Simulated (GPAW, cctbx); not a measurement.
## How far are the atoms of BaZrO3 from free atoms?

Question: by how much does bonding change the X-ray structure factors of BaZrO3, how firmly does DFT give the change, and what does a routine refinement make of it?

**Measured cell.** a = 4.1947 Å, by XRD Rietveld refinement (“Excitation-Dependent Photoluminescence of BaZrO3:Eu3+ Crystals”, 2022, pmc:9457899).

The structure was built from the perovskite structure type, with a starting volume within about 10 % of a database entry's, and then relaxed; it need not be the stable form. All numbers below are calculated, apart from the measured values cited.

## 1. Find the equilibrium geometry

The density hangs on the geometry, so cell and atoms are relaxed first, with the symmetry held. The cutoff is set higher than for the density because stress converges slowly with plane waves.

Settings: GPAW 26.7.0, PBE, 900 eV, 4×4×4 k-points, Fermi–Dirac width 0.05 eV, BFGS to 0.03 eV/Å.

```text
cell
1.0
     4.258075083    0.000000000    0.000000000
     0.000000000    4.258075083    0.000000000
     0.000000000    0.000000000    4.258075083
Ba Zr O
1 1 3
Direct
0.000000000 0.000000000 0.000000000
0.500000000 0.500000000 0.500000000
0.000000000 0.500000000 0.500000000
0.500000000 0.000000000 0.500000000
0.500000000 0.500000000 0.000000000
```

```console
$ OMP_NUM_THREADS=1 mpirun -n 4 gpaw python run.py > gpaw.log
```

```text
BFGS:    0      -41.359791        0.316656
BFGS:    1      -41.363830        0.280624
BFGS:    2      -41.378128        0.010939
cell  4.2244 4.2244 4.2244  90.00 90.00 90.00
volume 75.384 A^3, largest force 0.000 eV/A, largest stress 0.12 GPa
```

After 2 steps the volume has changed by -2.4 % and the energy by -0.018 eV; the largest stress left is 0.12 GPa. It took 21 s on 4 cores of Arm Neoverse V2 (shared host), peak memory 0.86 GiB.

Relaxed structure: Pm-3m (no. 221), a = 4.2244 Å, b = 4.2244 Å, c = 4.2244 Å, α = 90.00°, β = 90.00°, γ = 90.00°.

| atom | mult. | x | y | z |
| --- | --- | --- | --- | --- |
| Ba1 | 1 | 0 | 0 | 0 |
| Zr1 | 1 | 1/2 | 1/2 | 1/2 |
| O1 | 3 | 0 | 1/2 | 1/2 |

The relaxed a is +0.7 % from the measured value; the calculation has no thermal expansion or zero-point motion.

## 2. Density and charge transfer

X-rays see the whole electron density, so the PAW density is rebuilt with its core regions. Subtracting spherical free atoms from the same code cancels the cores and leaves the deformation density Δρ, the part due to bonding.

Settings: PBE, 550 eV, 5×5×5 k-points, Fermi–Dirac width 0.05 eV; primitive cell of 5 atoms.

```console
$ OMP_NUM_THREADS=1 mpirun -n 4 gpaw python run.py > gpaw.log
```

```text
|iter:   1|       0s |  -45.317556 | +0.14 |       |
|iter:   2|       1s |  -43.958774 | -1.35 | -0.87 |
|iter:   3|       1s |  -40.800689 | -0.30 | -0.94 |
...
|iter:   7|       3s |  -40.802208c| -5.24 | -3.06 |
|iter:   8|       3s |  -40.802217c| -6.28 | -3.65 |
|iter:   9|       3s |  -40.802217c| -7.76c| -4.58c|
```

```text
grid (48, 48, 48)  electrons 120.000  moved by bonding 1.450 e
deformation density beyond 0.5 A of the nuclei: max 0.272, min -0.122 e/A^3
atom        x       y       z   Voronoi charge  moment
Ba1    0.0000  0.0000  0.0000      0.275       0.00
Zr2    0.5000  0.5000  0.5000      0.551       0.00
O 3    0.0000  0.5000  0.5000     -0.275       0.00
O 4    0.5000  0.0000  0.5000     -0.275       0.00
O 5    0.5000  0.5000  0.0000     -0.275       0.00
mean inner potential of superposed free atoms 22.200 V
total magnetic moment 0.000 muB
```

Deformation density in a plane through the shortest contact of the Zr atom at the origin, in 0.01 e/Å³ (clipped at ±99); x from -1.6 to 3.7 Å, y from 2.4 down to -2.4 Å:

```text
 -3  -1   5  13   .   .  13   5  -1  -3  -4  -4  -3  -1   5  13
 -3  -1   5  11   .   .  10   5  -1  -3  -4  -4  -3  -1   5  10
 -3  -2   3  12  25  25  12   4  -2  -3  -3  -3  -3  -2   4  13
 -1  -2  -2   3  12  12   4  -2  -3  -2  -1  -1  -2  -3  -2   4
  5  -1  -6  -8  -1  -1  -8  -7  -1   5   5   6   5  -1  -7  -8
 17   9  -5  -7   .   .  -7  -5   8  17   .   .  17   8  -5  -7
 26  15   1   3   .   .   3   1  14  27   .   .  27  14   1   3
 17   9  -5  -7   .   .  -7  -5   8  17   .   .  17   8  -5  -7
  5  -1  -6  -8  -1  -1  -8  -7  -1   5   5   6   5  -1  -7  -8
 -1  -2  -2   3  12  12   4  -2  -3  -2  -1  -1  -2  -3  -2   4
 -3  -2   3  12  25  25  12   4  -2  -3  -3  -3  -3  -2   4  13
 -3  -1   5  11   .   .  10   5  -1  -3  -4  -4  -3  -1   5  10
 -3  -1   5  13   .   .  13   5  -1  -3  -4  -4  -3  -1   5  13
```

Atoms in or within 0.15 Å of the plane: Zr (0.0, 0.0), O (2.1, 0.0), O (0.0, 2.1), O (0.0, -2.1) Å. Dots mark points within about 0.45 Å of a nucleus; large values next to them are atomic features.

O gains most (-0.28 e) and Zr loses most (+0.55 e); O is the most electronegative element, but the order of the others doesn't follow electronegativity. Such charges fall far short of formal ones, since overlapping free atoms already put density on their neighbours. Along the shortest contact from the Zr atom at the map's origin, Zr–O at 2.11 Å, Δρ is +0.06 e/Å³ at the midpoint and highest, +0.27, 1.57 Å from Zr (points within 0.5 Å of a nucleus left out): little sits at the middle, as in a polar contact, whose build-up shifts to the more electronegative atom. At the midpoints of other shortest contacts it is -0.01 (Ba–O, 2.99 Å) and -0.03 (O–O, 2.99 Å) e/Å³. Point values carry grid noise of about 0.01 e/Å³. The run needed 9 iterations, 7.1 s.

## 3. From the density to structure factors

The Fourier components of Δρ, added to those of the free atoms, give the static X-ray structure factors; the Mott–Bethe relation turns them into the Fourier components V of the potential that fast electrons feel.

```text
static structure factors of the conventional cell: F in electrons, V (Mott-Bethe) in volts
   h  k  l      d  |F| table  |F| free   |F| DFT   change   |V| free  |V| DFT  change %
   0  1  0  4.2244     7.555     7.604     7.401   -0.202     0.430    0.650     51.1
   0  1  1  2.9871    73.417    73.467    73.052   -0.414     7.884    8.109      2.9
   1  1  1  2.4390    29.737    29.671    30.675    1.004     3.736    3.373     -9.7
   0  2  0  2.1122    87.049    86.957    87.602    0.645     8.963    8.788     -2.0
   0  2  1  1.8892     7.441     7.519     7.332   -0.187     0.104    0.145     38.9
   1  2  1  1.7246    62.422    62.464    62.320   -0.144     4.618    4.644      0.6
   0  2  2  1.4936    73.561    73.591    73.608    0.016     6.294    6.292     -0.0
   1  2  2  1.4081     7.341     7.309     7.350    0.042     0.083    0.078     -6.0
   0  3  0  1.4081     7.341     7.309     6.987   -0.322     0.083    0.122     46.6
   0  3  1  1.3359    56.115    56.149    56.323    0.174     3.456    3.437     -0.5
   1  3  1  1.2737    19.547    19.519    19.386   -0.133     2.020    2.033      0.6
   2  2  2  1.2195    65.461    65.516    65.430   -0.085     4.926    4.934      0.2
   0  3  2  1.1716     7.139     7.083     6.997   -0.087     0.077    0.084      9.5
   1  3  2  1.1290    51.753    51.756    51.786    0.031     2.809    2.807     -0.1
```

The largest X-ray change is +1.00 e on 111, 3.4 % of |F|. For electrons V goes as (Z − F)/g², so a change of F counts against Z − F, which is small at low angle and wherever the atoms' terms cancel: |V| of 010 moves by +51.1 % (0.43 to 0.65 V) against -2.7 % in |F|. The tabulated Hartree–Fock atoms differ from the free DFT atoms by up to 0.09 e, so the choice of reference atom matters too.

## 4. Which functional?

The same geometry is run with other functionals, to see whether the bonding signal is larger than the spread between approximations. Free atoms are LDA for LDA and PBE otherwise; meta-GGAs and hybrids keep PBE cores. Any other changed setting is in the row's label.

| run | ΔF 111 (e) | ΔF 020 (e) | ΔF 011 (e) | q(O) (e) | moved (e) | time |
| --- | --- | --- | --- | --- | --- | --- |
| PBE | +1.004 | +0.645 | -0.414 | -0.275 | 1.450 | 7.1 s |
| LDA | +0.953 | +0.597 | -0.405 | -0.267 | 1.380 | 6.7 s |
| revPBE | +1.026 | +0.665 | -0.412 | -0.276 | 1.488 | 7.3 s |
| r2SCAN | +1.070 | +0.695 | -0.479 | -0.303 | 1.581 | 33 s |
| PBE 300 eV | +0.780 | +0.394 | -0.347 | -0.255 | 1.767 | 5.4 s |
| PBE 750 eV | +1.008 | +0.650 | -0.416 | -0.276 | 1.445 | 9.5 s |
| PBE 2×2×2 | +1.038 | +0.673 | -0.444 | -0.291 | 1.493 | 6.3 s |
| PBE 150 eV (unsound) | -0.642 | -1.128 | +0.080 | -0.138 | 3.456 | 5.7 s |

At the base's settings ΔF(111) spans +0.953 to +1.070 e, a spread of 12 % of the PBE value; over the three listed reflections the spread is at most 18 %, so sign and size hold across the functionals. The run marked unsound (cutoff far too low) misses ΔF(111) by 1.646 e. Times are from shared hosts.

## 5. Refining ordinary atoms against data with bonding

Routine crystallography fits spherical atoms. To see the bias, intensities are simulated from tabulated atoms plus the DFT change ΔF, so that bonding alone can misfit (2516 reflections of the full sphere, merged to the counts below, to 0.5 Å, 0.5 % proportional noise plus counting noise, assumed isotropic U as listed, Δρ smeared by the mean U) and refined with cctbx over different ranges.

| range | data | R1 | GooF | U Ba1 (true 0.0029) | U Zr1 (true 0.0033) | U O1 (true 0.0054) | largest shift (Å) | Δρ max, min (e/Å³) |
| --- | --- | --- | --- | --- | --- | --- | --- | --- |
| all data | 91 | 0.0028 | 2.26 | 0.0029 | 0.0033 | 0.0054 | 0.0000 | 0.26, -0.13 |
| low resolution, d > 0.84 | 26 | 0.0049 | 4.12 | 0.0029 | 0.0033 | 0.0053 | 0.0000 | 0.27, -0.11 |
| high order, d < 0.75 | 58 | 0.0013 | 0.84 | 0.0029 | 0.0033 | 0.0053 | 0.0000 | 0.09, -0.05 |
| occupancies free, d > 0.7 | 41 | 0.0031 | 2.63 | 0.0029 | 0.0033 | 0.0069 | 0.0000 | 0.17, -0.11 |

With all data GooF is 2.26, so the misfit of spherical atoms stands above the noise; the top residual peak lies 0.79 Å from O and 1.32 Å from Zr. No U is off by more than 3 s.u. at low resolution. Symmetry fixes every coordinate, so the shifts are zero by construction. With Ba1 held at 1 and the scale free, the other occupancies refine to Zr1 1.000(0.002) and O1 1.037(0.008), on sites that are all full: they absorb part of the misfit, and only ratios to the fixed site mean anything.

## 6. Answer

Bonding moves 1.45 e in the primitive cell of BaZrO3 and changes the structure factors of the conventional cell in the table above by at most 1.00 e (111, 3.4 %), and among reflections above 2 % of the strongest by up to 4.4 % (030). The shortest bond, Zr–O, has Δρ = +0.06 e/Å³ at its midpoint, low for a shared bond; with the charge transfer this is a polar contact. At the base's settings ΔF(111) spans +0.953 to +1.070 e, a spread of 12 % of the PBE value; over the three listed reflections the spread is at most 18 %, so sign and size hold across the functionals. With all data GooF is 2.26, so the misfit of spherical atoms stands above the noise. Limits: static density, frozen cores, no spin–orbit coupling.

[Outputs are excerpts: Python notices, other lines and further rows are left out; steps that failed or that the build refused (PBEsol, TPSS) are not shown.]

[Logs are printed without paths, hosts, clocks, repeated set-up lines and the standing remarks that a program may print on its own settings, such as how far it seeks lower states.]
